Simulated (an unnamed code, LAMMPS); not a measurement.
**A ladder of settings on Mg2+ triflate in dimethyl carbonate and dimethoxyethane at 300 K (230 atoms)**

Aim: see how far forces, energy, pressure and gap of Mg2+ triflate in dimethyl carbonate and dimethoxyethane at 300 K (230 atoms) move when the settings change, and what each change costs. A setting counts as converged where the r.m.s. difference of forces stays under 1 % of the r.m.s. force.

Method: Kohn-Sham DFT, PBE+D3(BJ), PAW (set soft_2), plane waves, in the unnamed code.

### Step 1. The starting structure

The cell holds 230 atoms: 53 C, 47 O, 112 H, 4 S, 12 F and 2 Mg. Cell: a = 13.942 Å, b = 13.942 Å, c = 13.942 Å, α = 90.0°, β = 90.0°, γ = 90.0°. 7 dimethyl carbonate, 7 dimethoxyethane, 2 Mg2+, 4 triflate placed at random, at 1.17 g/cm³; overlaps pushed apart, then 10 ps at 550 K with divalent ions of Li, Roberts, Chakravorty and Merz (J. Chem. Theory Comput. 9, 2733 (2013)); MMFF94 bonds, angles, torsions, charges and radii (Halgren, J. Comput. Chem. 17, 490 (1996)) in harmonic and 12-6 forms; charges of ions scaled by 0.8. Snapshot after 30 ps at 300 K and fixed volume.

What the set-up can't give: The network of contacts between molecules at the start is that of the classical potential that made the cell, and needn't be the one that DFT or experiment would give. The density was typed from a rule of thumb and may lie off the real one at this temperature. Sampling is at Γ alone, for a cell whose shortest periodic width is 14 Å.

### Step 2. Making the structure

A classical potential makes the cell.

This step: classical MD, divalent ions of Li, Roberts, Chakravorty and Merz (J. Chem. Theory Comput. 9, 2733 (2013)); MMFF94 bonds, angles, torsions, charges and radii (Halgren, J. Comput. Chem. 17, 490 (1996)) in harmonic and 12-6 forms; charges of ions scaled by 0.8 (LAMMPS 22 Jul 2025 - Update 4).

in.lmp reads:

```
# Mg2+ triflate in dimethyl carbonate and dimethoxyethane
units real
atom_style full
boundary p p p
bond_style harmonic
angle_style harmonic
dihedral_style opls
improper_style harmonic
special_bonds lj 0 0 0.5 coul 0 0 0.75
read_data data.lmp
neigh_modify delay 0 every 1 check yes one 4000
comm_modify cutoff 12.0
timestep 0.5
thermo_style custom step time temp pe press density
thermo_modify norm yes
# push overlapping molecules apart
pair_style soft 2.6
pair_coeff * * 0.0
variable a equal ramp(1,60)
fix ad all adapt 1 pair soft a * * v_a
velocity all create 550 504306 mom yes dist gaussian
fix lim all nve/limit 0.03
fix lan all langevin 550 550 50 504307 zero yes
thermo 1000
run 3000 post no
unfix ad
pair_style lj/cut/coul/long 9.0
pair_modify mix arithmetic tail yes
pair_coeff 1 1 0.0678 3.3680   # C
pair_coeff 2 2 0.0763 3.0430   # O
pair_coeff 3 3 0.0216 2.5400   # H
pair_coeff 4 4 0.0678 3.4070   # C
pair_coeff 5 5 0.0763 2.9870   # O
pair_coeff 6 6 0.0763 3.0960   # O
# [... 21 lines left out ...]
compute msd all msd com yes
thermo 7500
fix md all nvt temp 300 300 100
run 30000 post no
print "== T300: mean square displacement over the hold $(c_msd[4]:%.2f) A^2"
unfix md
uncompute msd
write_dump all custom T300.dump id type xs ys zs modify sort id
```

On the command line:

```bash
> lmp -in in.lmp -log none -nocite
```

Numbers of over 12 decimals in the logs are rounded to 6 here.

What it wrote:

```text
LAMMPS (22 Jul 2025 - Update 4)
Reading data file ...
  orthogonal box = (0 0 0) to (13.94215 13.94215 13.94215)
  230 atoms
  orthogonal box = (0 0 0) to (13.94215 13.94215 13.94215)
  210 bonds
  349 angles
  253 dihedrals
  7 impropers
   Step          Time           Temp          PotEng         Press         Density
         0   0              550            0.72256373    -5171.2471      1.1679993
      1000   500            505.35444      2.1158238      14578.775      1.1679993
      2000   1000           475.15376      1.9945758      22476.128      1.1679993
      3000   1500           472.95951      2.095928       28637.543      1.1679993
PPPM initialization ...
WARNING: System is not charge neutral, net charge = -0.00032
  G vector (1/distance) = 0.29300283
  grid = 8 8 8
  estimated relative force accuracy = 4.2002358e-05
   Step          Time           Temp          PotEng         Press         Density
      3000   1500           472.95951      2.7755881      15396.112      1.1679993
      3100   1550           472.95951     -1.2130795      4180.0541      1.1679993
      3200   1600           472.95951     -1.6393666      2834.5187      1.1679993
      3300   1650           472.95951     -1.8975881      3054.953       1.1679993
[... 3 lines left out ...]
  Energy initial, next-to-last, final =
      2.77558808196832  -1.89701435794084  -1.89758805451166
  Force two-norm initial, final = 720.63389 19.995428
  Iterations, force evaluations = 300 561
   Step          Time           Temp          PotEng         Press         Density
         0   0              550           -1.8975881      3941.971       1.1679993
      1000   500            462.12068     -0.55426421     14140.17       1.1679993
      2000   1000           505.66846     -0.57795276     5640.7859      1.1679993
   Step          Time           Temp          PotEng         Press         Density
      2000   1000           505.66846     -0.57795276     5640.7859      1.1679993
[... 5 lines left out ...]
   Step          Time           Temp          PotEng         Press         Density
[... 4 lines left out ...]
   Step          Time           Temp          PotEng         Press         Density
[... 2 lines left out ...]
     30000   29000          296.01895     -1.245925      -7327.076       1.1679993
     37500   36500          299.1411      -1.2832409     -56.153092      1.1679993
     45000   44000          306.83913     -1.3296976     -3430.3771      1.1679993
     47000   46000          333.05384     -1.2002172      6393.8895      1.1679993
== T300: mean square displacement over the hold 18.81 A^2
```

The input also reads data.lmp (atoms, bonds and types; not printed here).

### Step 3. Plane-wave single point

This run is the reference for what follows, at a cutoff of 420 eV.

input.yaml reads:

```yaml
crystal:
  lattice:
    - [13.94215, 0.0, 0.0]
    - [0.0, 13.94215, 0.0]
    - [0.0, 0.0, 13.94215]
  atoms:
    - { symbol: C, position: [0.51336, 0.13712, 0.8098] }
    - { symbol: O, position: [0.42598, 0.17812, 0.84984] }
    - { symbol: C, position: [0.44918, 0.2254, 0.93301] }
    - { symbol: C, position: [0.36048, 0.2576, 0.99371] }
    - { symbol: O, position: [0.37287, 0.32667, 0.06467] }
    - { symbol: C, position: [0.40704, 0.4188, 0.02883] }
    - { symbol: H, position: [0.56568, 0.19125, 0.79712] }
    - { symbol: H, position: [0.54875, 0.07354, 0.84652] }
    - { symbol: H, position: [0.49285, 0.10947, 0.73951] }
    - { symbol: H, position: [0.4954, 0.18304, 0.98228] }
    - { symbol: H, position: [0.49105, 0.28566, 0.90917] }
    - { symbol: H, position: [0.3035, 0.28759, 0.9469] }
    - { symbol: H, position: [0.32827, 0.19614, 0.03124] }
    - { symbol: H, position: [0.3504, 0.45138, 0.98007] }
    - { symbol: H, position: [0.39504, 0.46386, 0.09425] }
    - { symbol: H, position: [0.48291, 0.41272, 0.00591] }
    - { symbol: C, position: [0.60235, 0.38834, 0.30429] }
    - { symbol: O, position: [0.57051, 0.30858, 0.25218] }
    - { symbol: C, position: [0.59244, 0.22086, 0.2994] }
    - { symbol: C, position: [0.55548, 0.1418, 0.23256] }
    - { symbol: O, position: [0.58356, 0.05585, 0.27337] }
    - { symbol: C, position: [0.54174, 0.97884, 0.21726] }
    - { symbol: H, position: [0.6734, 0.39838, 0.28997] }
    - { symbol: H, position: [0.5578, 0.44687, 0.2775] }
    - { symbol: H, position: [0.58962, 0.37704, 0.38026] }
    - { symbol: H, position: [0.66988, 0.21794, 0.30798] }
    - { symbol: H, position: [0.56037, 0.21508, 0.37171] }
    - { symbol: H, position: [0.48235, 0.15196, 0.22623] }
    - { symbol: H, position: [0.59091, 0.14613, 0.16071] }
    - { symbol: H, position: [0.54167, 0.9906, 0.14126] }
    - { symbol: H, position: [0.58379, 0.91569, 0.23352] }
    - { symbol: H, position: [0.47745, 0.95996, 0.24337] }
    [... 192 atom lines left out ...]
    - { symbol: C, position: [0.118, 0.07448, 0.28606] }
    - { symbol: F, position: [0.11629, 0.15234, 0.22611] }
    - { symbol: F, position: [0.04527, 0.01927, 0.25618] }
    - { symbol: F, position: [0.20155, 0.02798, 0.2766] }
    - { symbol: Mg, position: [0.22076, 0.31278, 0.47057] }
    - { symbol: Mg, position: [0.929, 0.09154, 0.56272] }
kpoints:
  mp_grid: { grid: [1, 1, 1] }
hamiltonian:
  xc: pbe
  dispersion: d3bj
scf:
  occupations: { method: fixed }
output:
  forces: true
  stress: true
  populations: intrinsic
  dos:
    method: { smearing: { sigma: 0.15 } }
    de: 0.1
    projected: { site_lists: { C: [C], F: [F], H: [H], Mg: [Mg], O: [O] } }
  eigenvalues: true
  write_density: true
  write_potential: true
  volumetric_format: npy
  elf: true
```

On the command line:

```bash
> dft run input.yaml --threads 8 --pin off --max-ram 15872MiB --backend cpu --events-out ev --progress --plain --runs-dir out
```

What it wrote:

```text
Engine: dft, aarch64-unknown-linux-gnu
Pseudopotentials: kind: paw
Pseudopotential: C, paw, valence charge 4, recommended cutoff 420 eV (normal), C.paw
Pseudopotential: O, paw, valence charge 6, recommended cutoff 420 eV (normal), O.paw
Pseudopotential: H, paw, valence charge 1, recommended cutoff 420 eV (normal), H.paw
Pseudopotential: S, paw, valence charge 6, recommended cutoff 420 eV (normal), S.paw
Pseudopotential: F, paw, valence charge 7, recommended cutoff 420 eV (normal), F.paw
Pseudopotential: Mg, paw, valence charge 10, recommended cutoff 420 eV (normal), Mg.paw
[... 5 lines on functional and potentials left out ...]
Crystal: 230 atoms, lattice volume = 2710.125 Å³
Basis set: ecut = 420 eV, 52923 PW (Γ), exchange–correlation on 192×192×192 points (8 copies of the dense FFT grid, shifted against one another)
Bands: 597, of which v1, the nominal top of the filled ones, is band 367 counted from 1 (366 counted from 0)
Symmetry: 1 space group operations
Space group: P1 (ITA 1), of the structure as read, at distance tolerance 1.4e-4 Å
k-points: 1
[... 13 lines on functional and potentials left out ...]
Initial density: superposition of atomic densities (neutral atoms: chi_scale 0, normalization atom), corrected by the library's trained network
Initial wavefunctions: pseudopotential atomic-orbital guess
Functional: x = pbe(κ = 0.804, μ = 0.219515), c = pbe(β = 0.066725)
SCF iter   1: F=—  HF=-58890.414176 eV  |F-HF|=—  |Δ(HF+E_count)|=         —  Δρ=5.18e-3  dr2=1.06e0  ethr=1.77e-3  ⟨swp⟩=4.0  Hψ=2234  notcnv=0  defer=228
preconditioner: auto → Resta (q_TF=auto, 2.195 Å⁻¹)  ε∞=2.4  [insulator: Δε(μ)=4.269 eV  Ē_g=15.848 eV  n_scr=460 (ndim 8)  ℏωp=18.5 eV  f_vac=0.317  ε∞_Penn≈2.4]
SCF iter   2: F=—  HF=-58890.150783 eV  |F-HF|=—  |Δ(HF+E_count)|=   2.63e-1  Δρ=2.68e-3  dr2=2.52e-1  ethr=1.45e-4  ⟨swp⟩=3.0  Hψ=1048  notcnv=0  defer=228
SCF iter   3: F=—  HF=-58890.124850 eV  |F-HF|=—  |Δ(HF+E_count)|=   2.59e-2  Δρ=1.44e-3  dr2=7.85e-2  ethr=3.43e-5  ⟨swp⟩=2.0  Hψ=701  notcnv=0  defer=228
SCF iter   4: F=—  HF=-58890.108192 eV  |F-HF|=—  |Δ(HF+E_count)|=   1.67e-2  Δρ=5.40e-4  dr2=1.10e-2  ethr=1.07e-5  ⟨swp⟩=2.0  Hψ=713  notcnv=0  defer=228
SCF iter   5: F=—  HF=-58890.105961 eV  |F-HF|=—  |Δ(HF+E_count)|=   2.23e-3  Δρ=3.20e-4  dr2=2.72e-3  ethr=1.50e-6  ⟨swp⟩=2.0  Hψ=1031  notcnv=0  defer=228
SCF iter   6: F=—  HF=-58890.105423 eV  |F-HF|=—  |Δ(HF+E_count)|=   5.38e-4  Δρ=1.20e-4  dr2=3.66e-4  ethr=3.70e-7  ⟨swp⟩=2.0  Hψ=718  notcnv=0  defer=228
SCF iter   7: F=—  HF=-58890.105378 eV  |F-HF|=—  |Δ(HF+E_count)|=   4.47e-5  Δρ=3.41e-5  dr2=3.20e-5  ethr=4.98e-8  ⟨swp⟩=2.0  Hψ=721  notcnv=0  defer=227
SCF iter   8: F=—  HF=-58890.108906 eV  |F-HF|=—  |Δ(HF+E_count)|=   3.53e-3  Δρ=2.06e-5  dr2=1.02e-5  ethr=4.36e-9  ⟨swp⟩=2.0  Hψ=733  notcnv=0  defer=223
SCF iter   9: F=—  HF=-58890.108905 eV  |F-HF|=—  |Δ(HF+E_count)|=   1.30e-6  Δρ=5.70e-6  dr2=8.77e-7  ethr=1.38e-9  ⟨swp⟩=2.0  Hψ=733  notcnv=0  defer=224
SCF iter  10: F=—  HF=-58890.108905 eV  |F-HF|=—  |Δ(HF+E_count)|=   3.23e-8  Δρ=2.47e-6  dr2=1.65e-7  ethr=1.19e-10  ⟨swp⟩=2.0  Hψ=713  notcnv=0  defer=225
SCF iter  11: F=-58890.108905 eV  HF=-58890.108905 eV  |F-HF|=2.76e-8  |Δ(HF+E_count)|=   8.40e-9  Δρ=1.28e-6  dr2=4.21e-8  ethr=1.36e-11  ⟨swp⟩=22.0  Hψ=6093  notcnv=0
SCF 1 converged in 11 iterations: F = -58890.108905 eV  dr2 = 4.21e-8
  greatest PAW one-centre occupation: 1.000 electrons in one spin orbital (limit 2), on the Mg atom at site 228 (counted from 0), in its partial waves of l = 0
WARN: The input density's exchange-correlation potential varies sharply where the density is thin. Do not read a vacuum level from v_tot or v_xc, or from such a field of the output density. On a cell that repeats whose density bears no net charge and no dipole along the vacuum's axis use v_es (v_loc + v_h of the components); [...]
SCF converged after 11 iterations
Free energy (F): -58890.108905 eV
Harris-Foulkes:  -58890.108905 eV  (|F-HF|=2.76e-8)
Internal energy: -58890.108905 eV  (E = F + TS)
E sigma→0 (E₀):  -58890.108905 eV
Fermi energy:    -0.417589 eV
--- Per-component energies (eV) ---
  E_band       = -7322.892135
  E_kinetic    = 17747.287641
  E_local      = -83578.013084  (includes V_loc(G=0)·N_el)
  E_nonlocal   = 5064.826966
  E_hartree    = 33470.776852
  E_xc         = -8401.872510
  E_vxc        = -10496.094073  (∫ρ·V_xc dr)
  E_paw        = -18163.811271  (= ΣΔE_a)
  E_vpaw       = -3002.430607  (= ΣTr[D̂ρ^β])
  E_aug_tail   = -0.015428  (compensation charges beyond the density's cutoff)
  E_ewald      = -5018.456211
  E_disp       = -10.831861  (pairwise vdW)
  E_smearing   = -0.000000  (= −TS)
  E_closure    = 0.000000  (closes the sum)
  Σ components = -58890.108905   (vs F -58890.108905, Δ=0.00e0)
--- Forces (eV/Å), atoms counted from 1 ---
  atom   1  C     -1.18886101    -1.23264514    -0.36167223
  atom   2  O      0.40973511    -2.07956897    -0.90296305
  atom   3  C      0.02627060     0.76420644     2.15312123
  atom   4  C     -1.01689265    -0.27881005    -1.32689356
  atom   5  O      1.23432577     0.81390010     0.27495013
  atom   6  C     -1.72175315    -0.15882408     1.46540617
  atom   7  H      0.91882222     0.95065871     0.04321112
  atom   8  H     -0.73841715     0.95194221     0.29065095
  atom   9  H     -0.10082767    -0.04485481    -0.20986281
  atom  10  H      0.01227722    -0.09932865    -0.19494406
  atom  11  H      0.59117210     1.15352473     0.33442958
  atom  12  H      0.13516582    -0.43135571    -0.46762420
  atom  13  H      0.12336027    -0.18833018    -0.13262918
  atom  14  H      1.21097808    -0.64207175    -0.24595588
[...]
atom 229  Mg    -0.01930020    -0.90792753    -0.34698987
  atom 230  Mg     0.16963268     0.32318862    -0.94510650
  max |Σ_I F_I| component: 1.94e-4 eV/Å
--- Stress (GPa, compression-positive) ---
        1.590746       0.620093       0.528918
        0.620093       2.119370       0.030296
        0.528918       0.030296       1.490178
  P = ⅓ Tr σ = 1.7334 GPa (17.334 kbar)
--- Band table (eV) ---
  k-point 0: bands = ["-74.3945", "-74.0592", "-41.1747", "-41.1574", [... 581 levels ...], "10.5630", "10.5807", "10.6262", "10.6491", "10.6634", "10.6870", "10.6945", "10.7434", "10.7615", "10.7682", "10.7930", "10.8359"]
--- intrinsic populations: 230 sites ---
  site symbol       q [e]
     0      C      4.3144
     1      O      6.3799
     2      C      4.1295
[...]
229     Mg      8.3827
  spilling = 0.000000 (of n_electrons = 734.000000)
```

Wall time 38 s (8 threads of Arm Neoverse V2, shared host); peak memory 4.3 GiB.

The program notes that the exchange-correlation potential is rough where the density is thin.

The run gave:

```yaml
free_energy: -58890.1089 eV
free_energy_per_atom: -256.0440 eV/atom
scf_cycles: 11
pressure: 1.733 GPa
r_m_s_force_component: 0.959 eV/Å
longest_force: 5.553 eV/Å
fermi_energy: -0.4176 eV
spacing_of_highest_filled_and_lowest_empty_level: 3.752 eV
```

The r.m.s. force component of 0.96 eV/Å and the pressure of 1.7 GPa set the scale for the differences below.

### Step 4. Cutoff 250 eV

A lower cutoff means fewer plane waves; the question is what that does to the forces. It goes from 420 to 250 eV.

input.yaml, the sections that differ from step 3:

```yaml
output:
  forces: true
  stress: true
  populations: true
  dos:
    method: { smearing: { sigma: 0.08 } }
    de: 0.1
    projected: { site_lists: { C: [C], F: [F], H: [H], Mg: [Mg], O: [O] } }
  eigenvalues: true
basis:
  ecutwfc: "250 eV"
# crystal, kpoints, hamiltonian, scf: as in step 3
```

What it wrote:

```text
Warning: basis.ecutwfc = 250 eV is below the records' recommended 420 eV, and the density's cutoff is lower with it unless basis.ecutrho_ratio is high enough to keep the records' density cutoff: compare with a run at a higher cutoff
[...]
Crystal: 230 atoms, lattice volume = 2710.125 Å³
Basis set: ecut = 250 eV, 24303 PW (Γ), exchange–correlation on 144×144×144 points (8 copies of the dense FFT grid, shifted against one another)
Bands: 597, of which v1, the nominal top of the filled ones, is band 367 counted from 1 (366 counted from 0)
Symmetry: 1 space group operations
[...]
k-points: 1
[...]
SCF iter   1: F=—  HF=-58728.772513 eV  |F-HF|=—  |Δ(HF+E_count)|=         —  Δρ=4.07e-2  dr2=1.30e1  ethr=1.77e-3  ⟨swp⟩=4.0  Hψ=2218  notcnv=0  defer=227
[...]
SCF iter  12: F=-58725.240097 eV  HF=-58725.240097 eV  |F-HF|=5.82e-9  |Δ(HF+E_count)|=   1.86e-8  Δρ=8.26e-7  dr2=1.89e-8  ethr=1.36e-11  ⟨swp⟩=17.0  Hψ=3851  notcnv=0
SCF 1 converged in 12 iterations: F = -58725.240097 eV  dr2 = 1.89e-8
[...]
SCF converged after 12 iterations
Free energy (F): -58725.240097 eV
[...]
Internal energy: -58725.240097 eV  (E = F + TS)
E sigma→0 (E₀):  -58725.240097 eV
Fermi energy:    -0.368862 eV
[...]
--- Forces (eV/Å), atoms counted from 1 ---
  atom   1  C     -0.54877159    -1.41107668    -0.65735377
  atom   2  O     -0.57417782    -2.18003228    -1.45761046
  atom   3  C      0.44252795     1.10839145     2.66967861
  atom   4  C     -1.25540088    -0.78936184    -1.79342056
  atom   5  O      1.02139933     0.72089727     1.34187329
  atom   6  C     -1.37871369     0.46422138     1.15210325
  atom   7  H      0.96852217     1.02889607     0.02833583
  atom   8  H     -0.62258422     0.75519900     0.40970670
  atom   9  H     -0.16514420    -0.09273004    -0.33671633
  atom  10  H      0.12819182    -0.21501938    -0.07593171
  atom  11  H      0.64649289     1.22785062     0.26609539
  atom  12  H     -0.00701865    -0.32910799    -0.56539462
  atom  13  H      0.04881190    -0.29846474    -0.01951552
  atom  14  H      1.03235800    -0.54922703    -0.38587786
[...]
atom 229  Mg     0.00622111    -0.83317955    -0.27104417
  atom 230  Mg     0.14181416     0.35271990    -0.83395998
  max |Σ_I F_I| component: 6.04e-4 eV/Å
--- Stress (GPa, compression-positive) ---
        3.524322       0.522993       0.713564
        0.522993       4.216809       0.248109
        0.713563       0.248109       3.544175
  P = ⅓ Tr σ = 3.7618 GPa (37.618 kbar)
--- Band table (eV) ---
[...]
--- Löwdin populations: 230 sites ---
  site symbol       q [e]
     0      C      4.2320
     1      O      6.3458
     2      C      4.0533
[...]
229     Mg      8.3695
  spilling = 0.013859 (of n_electrons = 734.000000)
```

The job ended after 21 s (8 threads; peak memory 2.3 GiB; 2.7 min of CPU time).

The program notes that the cutoff lies under the one recommended for these potentials.

Forces differ from the reference by 345 meV/Å r.m.s., 36 % of their size, far over a tolerance of 1 %; the energy by +717 meV/atom, the pressure by +2.0 GPa and the gap by +0.010 eV. The setting is coarser than the default on purpose.

(Continued in part 2 of 4.)

[Logs are printed without paths, hosts, clocks, repeated set-up lines and the standing remarks that a program may print on its own settings, such as how far it seeks lower states.]

[Hosts, paths, dates, database ids (printed as entryN), source tags and the programs' standing remarks are cut or masked in the printed files.]

[The MMFF94 radii named for the starting cell were scaled by 0.96; in molecules described by MMFF94, hydrogen bound to N, O or S took a small fixed 12-6 site in their place.]
